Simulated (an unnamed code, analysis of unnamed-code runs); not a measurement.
**K_Ba in Ba2ZnF6 (I4/mmm), charge −1**

Wanted: the geometry of K_Ba at charge −1 in Ba2ZnF6 (I4/mmm), and the states that it brings. We take a cell of 54 host atoms with 1 Ba taken out and 1 K put in.

Method: plane-wave PAW DFT, PBEsol; relaxation and single points of a defect supercell at fixed charge in a uniform background, in the unnamed code.

### 1. Set-up

The cell holds 54 atoms: 11 Ba, 6 Zn, 36 F and 1 K. Its edges and angles: a = 8.216 Å, b = 12.323 Å, c = 8.441 Å, α = 104.1°, β = 104.1°, γ = 90.0°. It derives from Ba2ZnF6 (space group I4/mmm). Nearest the centre at fractional (0.571, 0.385, 0.296): K38 at 0.00 Å, F34 at 2.57 Å, F43 at 2.58 Å, F17 at 2.59 Å, F44 at 2.60 Å, F36 at 2.81 Å, F13 at 2.89 Å, F42 at 2.92 Å. The cell carries charge −1.

Screening for the image-charge correction: ε∞ = (2.72, 2.72, 2.66), ε0 = (22.51, 22.51, 20.31), from a response run on this crystal (DFPT, PBEsol) at that run's own cell.

The cell's shortest repeat is 8.2 Å. The defect is built on the structure that the defect-free cell relaxes to from random displacements, which lies below the symmetric one at these k-points.

### 2. Relaxing the atoms, PBEsol

Each atom starts 0.05 Å or so off its site in a random direction. Forces are taken at the zone centre alone. The cell holds 1 electron more than the neutral one, with a uniform background that keeps it neutral on the whole.

Contents of qm1.relax_smeared/input.yaml:

```yaml
crystal:
  lattice:
    - [0.0, -8.21559587, 0.0]
    - [12.32339381, 0.0, 0.0]
    - [-2.05389897, 2.05389897, 7.92570126]
  atoms:
    - { symbol: Ba, position: [0.42395473, 0.28272228, 0.69474323] }
    - { symbol: Ba, position: [0.07714702, 0.05167193, 0.30799799] }
    - { symbol: Zn, position: [0.25452557, 0.1666222, -0.00010647] }
    - { symbol: F, position: [0.2668996, 0.21041729, 0.23666752] }
    - { symbol: F, position: [0.22267827, 0.12136423, 0.75998073] }
    - { symbol: F, position: [0.28542775, -0.00079468, 0.00690804] }
    - { symbol: F, position: [0.12389019, 0.25236777, 0.51293648] }
    - { symbol: F, position: [0.37592177, 0.0823624, 0.49175507] }
    - { symbol: F, position: [-0.01222451, 0.15887785, -0.04889434] }
    - { symbol: Ba, position: [0.42386805, 0.61534048, 0.6966615] }
    - { symbol: Ba, position: [0.07279649, 0.38424565, 0.30552644] }
    - { symbol: Zn, position: [0.24713371, 0.50122883, -0.00195162] }
    - { symbol: F, position: [0.31161117, 0.54081328, 0.24074714] }
    - { symbol: F, position: [0.18718903, 0.46601067, 0.75567711] }
    - { symbol: F, position: [0.28476724, 0.33353257, -0.00979315] }
    - { symbol: F, position: [0.12547869, 0.58405018, 0.4977165] }
    - { symbol: F, position: [0.374047, 0.41591205, 0.49790831] }
    - { symbol: F, position: [-0.00024535, 0.46449229, 0.0005078] }
    - { symbol: Ba, position: [0.4261571, 0.94962831, 0.69704093] }
    - { symbol: Ba, position: [0.07730203, 0.71731847, 0.30222717] }
    - { symbol: Zn, position: [0.24932545, 0.83206423, 0.00174033] }
    - { symbol: F, position: [0.32202855, 0.86815471, 0.24432917] }
    - { symbol: F, position: [0.18300761, 0.79323606, 0.7589177] }
    - { symbol: F, position: [0.19318314, 0.66708574, 0.00055415] }
    - { symbol: F, position: [0.12431915, 0.91564597, 0.49929388] }
    - { symbol: F, position: [0.37666453, 0.75042183, 0.50330202] }
    - { symbol: F, position: [0.00359752, 0.87000903, 0.01275485] }
    - { symbol: Ba, position: [0.91802041, 0.28488575, 0.69845747] }
    - { symbol: Ba, position: [0.57844666, 0.04710239, 0.29926834] }
    - { symbol: Zn, position: [0.74539291, 0.16661704, -0.00031576] }
    - { symbol: F, position: [0.84782175, 0.20118279, 0.23755999] }
    - { symbol: F, position: [0.66031691, 0.13279489, 0.75895019] }
    - { symbol: F, position: [0.71318561, -0.0033177, -0.0129484] }
    - { symbol: F, position: [0.62233623, 0.24824337, 0.48638889] }
    - { symbol: F, position: [0.87673651, 0.08439743, 0.5096113] }
    - { symbol: F, position: [0.51508751, 0.17600776, 0.06031722] }
    - { symbol: Ba, position: [0.92345722, 0.61585519, 0.69486812] }
    - { symbol: K, position: [0.57067472, 0.38536594, 0.29582898] }
    - { symbol: Zn, position: [0.75174999, 0.50167545, 0.00126451] }
    - { symbol: F, position: [0.80886557, 0.54329649, 0.24400094] }
    - { symbol: F, position: [0.68837906, 0.45883582, 0.75796678] }
    - { symbol: F, position: [0.71804816, 0.33576938, 0.00638044] }
    - { symbol: F, position: [0.62283689, 0.58290754, 0.49883997] }
    - { symbol: F, position: [0.86997494, 0.41615303, 0.4977314] }
    - { symbol: F, position: [0.49993032, 0.5332278, -0.00025274] }
    - { symbol: Ba, position: [0.92763981, 0.94781225, 0.70127805] }
    - { symbol: Ba, position: [0.57672162, 0.71776247, 0.3042902] }
    - { symbol: Zn, position: [0.75234437, 0.83165452, -0.00089764] }
    - { symbol: F, position: [0.80137653, 0.87540197, 0.2416708] }
    - { symbol: F, position: [0.69923223, 0.7879788, 0.7568153] }
    - { symbol: F, position: [0.80646433, 0.66671515, 0.00248241] }
    - { symbol: F, position: [0.62995315, 0.91741003, 0.50558753] }
    - { symbol: F, position: [0.87585913, 0.75022853, 0.49913601] }
    - { symbol: F, position: [0.49869596, 0.79923431, -0.00942876] }
  host:
    repeats: [1, 1, 1]
    atoms:
      - { symbol: Ba, position: [0.42395473, 0.28272228, 0.69474323] }
      - { symbol: Ba, position: [0.07714702, 0.05167193, 0.30799799] }
      # ... 52 more atoms of the perfect host
total_charge: -1
basis:
  ecutwfc: 420
  xc_grid: 2
hamiltonian:
  xc: pbesol
  pseudopotentials: { kind: paw, paw: { folder: soft_1 }, xc_functional: pbe }
kpoints:
  mp_grid: { grid: [1, 1, 1] }
scf:
  occupations: { method: fermi_dirac, width: 0.01 }
  max_iter: 80
output:
  forces: true
  charged_corrections:
    epsilon: [2.72, 2.72, 2.66]
    static_epsilon: [22.51, 22.51, 20.31]
    defect_position: [0.570675, 0.385366, 0.295829]
relax:
  f_tol: 0.01
  max_steps: 80
  random_displacement: { amplitude: 0.05, seed: 6730 }
checkpoint:
  write: "../qm1.relax_smeared.run"
  compress: false
  write_wavefunctions: true
  write_every: 100000
```

Run with:

```console
> dft run input.yaml --threads 4 --pin off --max-ram 7536MiB --backend cpu --events-out ev --progress --plain --runs-dir out
```

Numbers of over 12 decimals in the logs are rounded to 6 here.

Log:

```text
[... repeated set-up lines and file paths are left out, and long positions are rounded to six places ...]
Engine: dft, aarch64-unknown-linux-gnu
Pseudopotentials: kind: paw
Pseudopotential: Ba, paw, valence charge 10, recommended cutoff 420 eV (normal), soft_1/Ba.paw
Pseudopotential: Zn, paw, valence charge 12, recommended cutoff 420 eV (normal), soft_1/Zn.paw
Pseudopotential: F, paw, valence charge 7, recommended cutoff 420 eV (normal), soft_1/F.paw
Pseudopotential: K, paw, valence charge 9, recommended cutoff 420 eV (normal), soft_1/K.paw
Functional definition: PBEsol
  exchange = pbesol_x
  correlation = pbesol_c
Crystal: 54 atoms, lattice volume = 802.430 Å³
Basis set: ecut = 420 eV, 15695 PW (Γ), exchange–correlation on 120×180×120 points (8 copies of the dense FFT grid, shifted against one another)
Bands: 276, of which v1, the nominal top of the filled ones, is band 222 counted from 1 (221 counted from 0)
Symmetry: 1 space group operations
k-points: 1
Non-local potential: Ba, projectors of the file, l = 0: 3, l = 1: 2, l = 2: 2, l = 3: 2
Non-local potential: Zn, projectors of the file, l = 0: 2, l = 1: 2, l = 2: 3, l = 3: 1
Non-local potential: F, projectors of the file, l = 0: 2, l = 1: 2, l = 2: 1
Non-local potential: K, projectors of the file, l = 0: 3, l = 1: 2, l = 2: 2
PAW form: soft (Blöchl's): semilocal exchange-correlation on the pseudo side does not see the compensation charge
PAW frozen core: Ba, regenerated for the run's functional, and the local potential with it (the file was generated under x = pbe(κ = 0.804, μ = 0.219515), c = pbe(β = 0.066725))
PAW frozen core: Zn, regenerated for the run's functional, and the local potential with it (the file was generated under x = pbe(κ = 0.804, μ = 0.219515), c = pbe(β = 0.066725))
PAW frozen core: F, regenerated for the run's functional, and the local potential with it (the file was generated under x = pbe(κ = 0.804, μ = 0.219515), c = pbe(β = 0.066725))
PAW frozen core: K, regenerated for the run's functional, and the local potential with it (the file was generated under x = pbe(κ = 0.804, μ = 0.219515), c = pbe(β = 0.066725))
PAW one-centre angular grid: Ba, 194 points (default); XC on 64 Gauss nodes
PAW one-centre angular grid: Zn, 590 points (default); XC on 64 Gauss nodes
PAW one-centre angular grid: F, 110 points (default); XC on 64 Gauss nodes
PAW one-centre angular grid: K, 110 points (default); XC on 64 Gauss nodes
Initial density: superposition of atomic densities (chi_scale 0.1, normalization cell, long waves kept (reshape's long-wave potential 0.15 eV rms))
Initial wavefunctions: pseudopotential atomic-orbital guess
Functional: x = pbesol(κ = 0.804, μ = 0.123457), c = pbesol(β = 0.046)
SCF iter   1: F=—  HF=-114638.519508 eV  |F-HF|=—  |Δ(HF+E_count)|=         —  Δρ=1.81e-1  dr2=2.15e2  ethr=3.10e-3  ⟨swp⟩=8.0  Hψ=1284  notcnv=0  defer=40
preconditioner: auto → Resta (q_TF=auto, 2.472 Å⁻¹)  ε∞=5.0  [insulator: Δε(μ)=3.291 eV  Ē_g=13.391 eV  σ=0.010 eV  W_gap=1.00  n_scr=202 (ndim 8)  ℏωp=26.9 eV  f_vac=0.000  D(μ)=0.00/eV (n_scr^D=0)  ε∞_Penn≈5.0]
SCF iter   2: F=—  HF=-114584.238631 eV  |F-HF|=—  |Δ(HF+E_count)|=    5.43e1  Δρ=5.61e-2  dr2=1.87e1  ethr=3.10e-3  ⟨swp⟩=4.0  Hψ=692  notcnv=0  defer=49
SCF iter   3: F=—  HF=-114579.585438 eV  |F-HF|=—  |Δ(HF+E_count)|=    4.65e0  Δρ=2.19e-2  dr2=6.71e0  ethr=3.10e-3  ⟨swp⟩=3.0  Hψ=463  notcnv=0  defer=49
SCF iter   4: F=—  HF=-114577.542685 eV  |F-HF|=—  |Δ(HF+E_count)|=    2.04e0  Δρ=1.22e-2  dr2=1.05e0  ethr=1.51e-3  ⟨swp⟩=4.0  Hψ=461  notcnv=0  defer=49
SCF iter   5: F=—  HF=-114577.244851 eV  |F-HF|=—  |Δ(HF+E_count)|=   2.98e-1  Δρ=3.30e-3  dr2=1.63e-1  ethr=2.36e-4  ⟨swp⟩=3.0  Hψ=464  notcnv=0  defer=50
SCF iter   6: F=—  HF=-114577.183020 eV  |F-HF|=—  |Δ(HF+E_count)|=   6.18e-2  Δρ=1.53e-3  dr2=1.56e-2  ethr=3.67e-5  ⟨swp⟩=5.0  Hψ=412  notcnv=0  defer=50
SCF iter   7: F=—  HF=-114577.185016 eV  |F-HF|=—  |Δ(HF+E_count)|=   2.00e-3  Δρ=9.58e-4  dr2=4.75e-3  ethr=3.50e-6  ⟨swp⟩=6.0  Hψ=447  notcnv=0  defer=50
SCF iter   8: F=—  HF=-114577.184814 eV  |F-HF|=—  |Δ(HF+E_count)|=   2.02e-4  Δρ=5.78e-4  dr2=1.69e-3  ethr=1.07e-6  ⟨swp⟩=2.0  Hψ=439  notcnv=0  defer=50
SCF iter   9: F=—  HF=-114577.185321 eV  |F-HF|=—  |Δ(HF+E_count)|=   5.07e-4  Δρ=1.01e-4  dr2=6.91e-5  ethr=3.82e-7  ⟨swp⟩=2.0  Hψ=530  notcnv=0  defer=50
SCF iter  10: F=—  HF=-114577.185338 eV  |F-HF|=—  |Δ(HF+E_count)|=   1.78e-5  Δρ=6.30e-5  dr2=1.81e-5  ethr=1.56e-8  ⟨swp⟩=2.0  Hψ=421  notcnv=0  defer=50
SCF iter  11: F=—  HF=-114577.185332 eV  |F-HF|=—  |Δ(HF+E_count)|=   6.48e-6  Δρ=2.40e-5  dr2=4.05e-6  ethr=4.07e-9  ⟨swp⟩=2.0  Hψ=426  notcnv=0  defer=50
SCF iter  12: F=-114577.185332 eV  HF=-114577.185332 eV  |F-HF|=1.29e-8  |Δ(HF+E_count)|=   4.05e-7  Δρ=6.92e-6  dr2=4.78e-7  ethr=5.63e-10  ⟨swp⟩=4.0  Hψ=862  notcnv=0
SCF 1 converged in 12 iterations: F = -114577.185332 eV  dr2 = 4.78e-7
  greatest PAW one-centre occupation: 0.995 electrons in one spin orbital (limit 2), on the Zn atom at site 38 (counted from 0), in its partial waves of l = 2
relax step   1: F+E_penalty+E_count = -114577.18533218 eV  Δ(F+E_penalty+E_count) = +0.000e0 eV  max|allowed force component| = 1.424e0 eV/Å  Δτ_max = 0.0000 Å  (12 SCF iters, dr2 threshold 2.50e-6 eV, accepted)
[... the SCF cycles and remarks between the steps are left out from here to the last step ...]
relax step   2: F+E_penalty+E_count = -114577.21332497 eV  Δ(F+E_penalty+E_count) = -2.799e-2 eV  max|allowed force component| = 1.383e0 eV/Å  Δτ_max = 0.1950 Å  (7 SCF iters, dr2 threshold 1.00e-4 eV, accepted)
relax step   3: F+E_penalty+E_count = -114577.80109091 eV  Δ(F+E_penalty+E_count) = -5.878e-1 eV  max|allowed force component| = 4.155e-1 eV/Å  Δτ_max = 0.2000 Å  (7 SCF iters, dr2 threshold 1.00e-4 eV, accepted)
relax step   4: F+E_penalty+E_count = -114577.91745650 eV  Δ(F+E_penalty+E_count) = -1.164e-1 eV  max|allowed force component| = 1.050e-1 eV/Å  Δτ_max = 0.1455 Å  (7 SCF iters, dr2 threshold 1.56e-5 eV, accepted)
relax step   5: F+E_penalty+E_count = -114577.92462452 eV  Δ(F+E_penalty+E_count) = -7.168e-3 eV  max|allowed force component| = 8.625e-2 eV/Å  Δτ_max = 0.0793 Å  (7 SCF iters, dr2 threshold 7.03e-7 eV, accepted)
relax step   6: F+E_penalty+E_count = -114577.92856402 eV  Δ(F+E_penalty+E_count) = -3.940e-3 eV  max|allowed force component| = 1.903e-2 eV/Å  Δτ_max = 0.0209 Å  (7 SCF iters, dr2 threshold 4.75e-7 eV, accepted)
relax step   7: F+E_penalty+E_count = -114577.93465703 eV  Δ(F+E_penalty+E_count) = -6.093e-3 eV  max|allowed force component| = 3.465e-2 eV/Å  Δτ_max = 0.1931 Å  (9 SCF iters, accepted)
relax step   8: F+E_penalty+E_count = -114577.92851992 eV  Δ(F+E_penalty+E_count) = +6.137e-3 eV  max|allowed force component| = 1.111e-1 eV/Å  Δτ_max = 0.1953 Å  (9 SCF iters, rejected (line search))
relax step   9: F+E_penalty+E_count = -114577.94002072 eV  Δ(F+E_penalty+E_count) = -5.364e-3 eV  max|allowed force component| = 4.585e-2 eV/Å  Δτ_max = 0.0977 Å  (8 SCF iters, accepted)
relax step  10: F+E_penalty+E_count = -114577.94280972 eV  Δ(F+E_penalty+E_count) = -2.789e-3 eV  max|allowed force component| = 5.147e-2 eV/Å  Δτ_max = 0.0964 Å  (7 SCF iters, dr2 threshold 2.10e-6 eV, accepted)
relax step  11: F+E_penalty+E_count = -114577.94485242 eV  Δ(F+E_penalty+E_count) = -2.043e-3 eV  max|allowed force component| = 3.205e-2 eV/Å  Δτ_max = 0.0240 Å  (6 SCF iters, dr2 threshold 2.65e-6 eV, accepted)
relax step  12: F+E_penalty+E_count = -114577.95038457 eV  Δ(F+E_penalty+E_count) = -5.532e-3 eV  max|allowed force component| = 1.981e-2 eV/Å  Δτ_max = 0.0939 Å  (8 SCF iters, dr2 threshold 3.98e-7 eV, accepted)
relax step  13: F+E_penalty+E_count = -114577.94922766 eV  Δ(F+E_penalty+E_count) = +1.157e-3 eV  max|allowed force component| = 1.105e-1 eV/Å  Δτ_max = 0.1958 Å  (9 SCF iters, dr2 threshold 1.50e-7 eV, rejected (line search))
relax step  14: F+E_penalty+E_count = -114577.95354623 eV  Δ(F+E_penalty+E_count) = -3.162e-3 eV  max|allowed force component| = 5.330e-2 eV/Å  Δτ_max = 0.0979 Å  (9 SCF iters, accepted)
relax step  15: F+E_penalty+E_count = -114577.95606766 eV  Δ(F+E_penalty+E_count) = -2.521e-3 eV  max|allowed force component| = 3.978e-2 eV/Å  Δτ_max = 0.0975 Å  (7 SCF iters, dr2 threshold 1.09e-6 eV, accepted)
relax step  16: F+E_penalty+E_count = -114577.95710400 eV  Δ(F+E_penalty+E_count) = -1.036e-3 eV  max|allowed force component| = 1.617e-2 eV/Å  Δτ_max = 0.0074 Å  (5 SCF iters, dr2 threshold 8.82e-7 eV, accepted)
relax step  17: F+E_penalty+E_count = -114577.95772238 eV  Δ(F+E_penalty+E_count) = -6.184e-4 eV  max|allowed force component| = 4.872e-3 eV/Å  Δτ_max = 0.0224 Å  (7 SCF iters, accepted)
SCF iter   1: F=—  HF=-114577.957382 eV  |F-HF|=—  |Δ(HF+E_count)|=         —  Δρ=6.30e-4  dr2=1.22e-3  ethr=2.80e-6  ⟨swp⟩=5.0  Hψ=754  notcnv=0  defer=46
SCF iter   2: F=—  HF=-114577.957006 eV  |F-HF|=—  |Δ(HF+E_count)|=   3.76e-4  Δρ=2.78e-4  dr2=2.42e-4  ethr=2.76e-7  ⟨swp⟩=2.0  Hψ=518  notcnv=0  defer=46
SCF iter   3: F=—  HF=-114577.956961 eV  |F-HF|=—  |Δ(HF+E_count)|=   4.51e-5  Δρ=4.05e-5  dr2=5.36e-6  ethr=5.44e-8  ⟨swp⟩=2.0  Hψ=438  notcnv=0  defer=46
SCF iter   4: F=—  HF=-114577.957785 eV  |F-HF|=—  |Δ(HF+E_count)|=   8.25e-4  Δρ=2.28e-5  dr2=2.43e-6  ethr=1.21e-9  ⟨swp⟩=2.0  Hψ=452  notcnv=0  defer=46
SCF iter   5: F=—  HF=-114577.957785 eV  |F-HF|=—  |Δ(HF+E_count)|=   3.95e-7  Δρ=3.49e-6  dr2=1.15e-7  ethr=5.47e-10  ⟨swp⟩=2.0  Hψ=438  notcnv=0  defer=46
SCF iter   6: F=-114577.957785 eV  HF=-114577.957785 eV  |F-HF|=3.70e-8  |Δ(HF+E_count)|=   6.35e-8  Δρ=2.74e-6  dr2=3.34e-8  ethr=2.25e-11  ⟨swp⟩=4.0  Hψ=860  notcnv=0
SCF 18 converged in 6 iterations: F = -114577.957785 eV  dr2 = 3.34e-8
relax step  18: F+E_penalty+E_count = -114577.95778506 eV  Δ(F+E_penalty+E_count) = -6.268e-5 eV  max|allowed force component| = 3.811e-3 eV/Å  Δτ_max = 0.0114 Å  (6 SCF iters, accepted)
NSCF: frozen V_eff on 1 k-points
the band table was solved once a step of the walk had ended and its energy, with any forces and stress, was formed, with the checks that follow a solve (1123 applications of the Hamiltonian). They found nothing against the state; [...]
SCF converged after 6 iterations
Free energy (F): -114577.957785 eV
Harris-Foulkes:  -114577.957785 eV  (|F-HF|=3.70e-8)
Internal energy: -114577.957785 eV  (E = F + TS)
E sigma→0 (E₀):  -114577.957785 eV
Fermi energy:    7.742539 eV
--- Per-component energies (eV) ---
  E_band       = -1016.903782
  E_kinetic    = 10017.800115
  E_local      = -37750.633379  (includes V_loc(G=0)·N_el)
  E_nonlocal   = 9184.605442
  E_hartree    = 14318.616754
  E_xc         = -5513.931610
  E_vxc        = -5433.930962  (∫ρ·V_xc dr)
  E_paw        = -75290.125577  (= ΣΔE_a)
  E_vpaw       = -5672.012739  (= ΣTr[D̂ρ^β])
  E_aug_tail   = 0.023370  (compensation charges beyond the density's cutoff)
  E_ewald      = -29552.398669
  E_core_change = 8.085769  (= ΣΔE_core)
  E_smearing   = -0.000000  (= −TS)
  E_closure    = -0.000000  (closes the sum)
  E_deformation_potential = -15.922202  (in the stress; not in F)
  Σ components = -114577.957785   (vs F -114577.957785, Δ=0.00e0)
--- Forces (eV/Å), atoms counted from 1 ---
  atom   1  Ba    -0.00113620     0.00231449    -0.00232044
  atom   2  Ba    -0.00191270     0.00059741     0.00210394
  [... 10 atoms left out ...]
  atom  13  F     -0.00029354    -0.00075369    -0.00115401
  [... 1 atom left out ...]
  atom  15  F      0.00133151     0.00025139    -0.00046630
  [... 1 atom left out ...]
  atom  17  F     -0.00191795    -0.00070475     0.00050819
  [... 16 atoms left out ...]
  atom  34  F      0.00077163     0.00158202    -0.00014172
  [... 1 atom left out ...]
  atom  36  F     -0.00085638     0.00018670     0.00107415
  [... 1 atom left out ...]
  atom  38  K     -0.00106508    -0.00191071     0.00163869
  [... 1 atom left out ...]
  atom  40  F     -0.00041091     0.00056297     0.00017973
  [... 1 atom left out ...]
  atom  42  F     -0.00036003     0.00038774     0.00093467
  atom  43  F     -0.00046349    -0.00001899     0.00048235
  atom  44  F      0.00207798     0.00180046    -0.00082317
  [... 10 atoms left out ...]
  max |Σ_I F_I| component: 3.45e-5 eV/Å
--- Charged-cell corrections in eV (Makov–Payne, q = -1.000 e, ε = [22.510, 22.510, 20.310]) ---
  F (periodic)     = -114577.957785  (uncorrected; the corrections below are reported, never added to it)
  E_corr1          = +0.096712  (monopole, q²α_M/2ε̄L, of the cell on which ε is isotropic)
  F Makov-Payne    = -114577.861073  (F + E_corr1; no measured alignment; for a localised charge, not one spread in a band: unchecked)
  no potential alignment in this run, which stands beside a crystal: run the host's input off dft write-host-input, and read the two finished runs by dft place-levels (neither reads a slab, a wire or a sheet, whose cell leaves a vacuum)
--- Band table (eV) ---
  k-point 0: bands = ["-21.0257", "-18.8356", "-18.6938", "-18.6423", [... 268 left out ...] "15.1385", "15.1468", "15.2106", "15.2620"]
--- Relaxed structure (18 steps of the walk, 16 accepted, 0 SCFs on fresh bases) ---
  F+E_penalty+E_count = -114577.95778506 eV   max|allowed force component| = 3.811e-3 eV/Å
  atoms:
    - { symbol: Ba, position: [0.427996, 0.282429, 0.690605] }
    - { symbol: Ba, position: [0.074587, 0.052587, 0.301365] }
    [... 10 atoms left out ...]
    - { symbol: F, position: [0.274467, 0.552011, 0.238904] }
    [... 1 atom left out ...]
    - { symbol: F, position: [0.209589, 0.333466, 0.007224] }
    [... 1 atom left out ...]
    - { symbol: F, position: [0.370326, 0.415340, 0.491497] }
    [... 16 atoms left out ...]
    - { symbol: F, position: [0.631785, 0.247589, 0.505361] }
    [... 1 atom left out ...]
    - { symbol: F, position: [0.501393, 0.199869, 0.004043] }
    [... 1 atom left out ...]
    - { symbol: K, position: [0.586216, 0.385380, 0.312223] }
    [... 1 atom left out ...]
    - { symbol: F, position: [0.847696, 0.543125, 0.239361] }
    [... 1 atom left out ...]
    - { symbol: F, position: [0.785469, 0.331600, -0.006157] }
    - { symbol: F, position: [0.626231, 0.588727, 0.500515] }
    - { symbol: F, position: [0.889714, 0.421092, 0.520782] }
    [... 10 atoms left out ...]
```

Elapsed: 2.7 min, on 4 threads of Arm Neoverse N1, shared host; peak memory 1.1 GiB.

Relaxation path:

| step | energy less that of the first step (eV) | largest force component (eV/Å) |
| --- | --- | --- |
| 1 | 0.0000 | 1.4242 |
| 2 | -0.0280 | 1.3833 |
| 3 | -0.6158 | 0.4155 |
| 4 | -0.7321 | 0.1050 |
| 5 | -0.7393 | 0.0863 |
| 6 | -0.7432 | 0.0190 |
| 7 | -0.7493 | 0.0346 |
| 8 | -0.7432 | 0.1111 |
| 9 | -0.7547 | 0.0458 |
| 10 | -0.7575 | 0.0515 |
| 11 | -0.7595 | 0.0320 |
| 12 | -0.7651 | 0.0198 |
| 13 | -0.7639 | 0.1105 |
| 14 | -0.7682 | 0.0533 |
| 15 | -0.7707 | 0.0398 |
| 16 | -0.7718 | 0.0162 |
| 17 | -0.7724 | 0.0049 |
| 18 | -0.7725 | 0.0038 |

Relaxation steps 8, 13 were tried and not accepted.

The atoms that moved most (Å, from the sites as typed, ahead of the random displacement, the mean shift of all atoms taken out):

| atom | dx | dy | dz | length |
| --- | --- | --- | --- | --- |
| F15 | -0.049 | 0.657 | 0.132 | 0.671 |
| F18 | 0.451 | -0.006 | -0.485 | 0.663 |
| F36 | 0.397 | 0.001 | -0.449 | 0.599 |
| F42 | -0.039 | -0.576 | -0.102 | 0.586 |
| F9 | -0.430 | 0.005 | 0.275 | 0.511 |
| F45 | -0.259 | -0.009 | 0.332 | 0.422 |
| F14 | -0.167 | -0.360 | 0.073 | 0.404 |
| F13 | 0.129 | 0.305 | -0.017 | 0.332 |

The largest force component ends at 0.0038 eV/Å, within the tolerance of 0.01 eV/Å. The energy fell by 0.77 eV, counted from the randomly displaced start.

Neighbours of K38 at the end:

| atom | distance (Å) |
| --- | --- |
| F17 | 2.570 |
| F43 | 2.593 |
| F34 | 2.595 |
| F44 | 2.645 |
| F36 | 2.950 |
| F31 | 3.064 |
| F45 | 3.083 |
| F40 | 3.162 |
| F4 | 3.196 |

(Continued in part 2 of 2.)

[Logs are printed without paths, hosts, clocks, repeated set-up lines and the standing remarks that a program may print on its own settings, such as how far it seeks lower states.]

[Hosts, paths, dates, database ids (printed as entryN), source tags and the programs' standing remarks are cut or masked in the printed files.]

[A defect's name tells the site on which it was built; relaxed atoms can leave that site.]

[For some hosts the program warned that the k-mesh of the response run may be too coarse for force constants and the static dielectric constant; such warnings are not shown here.]
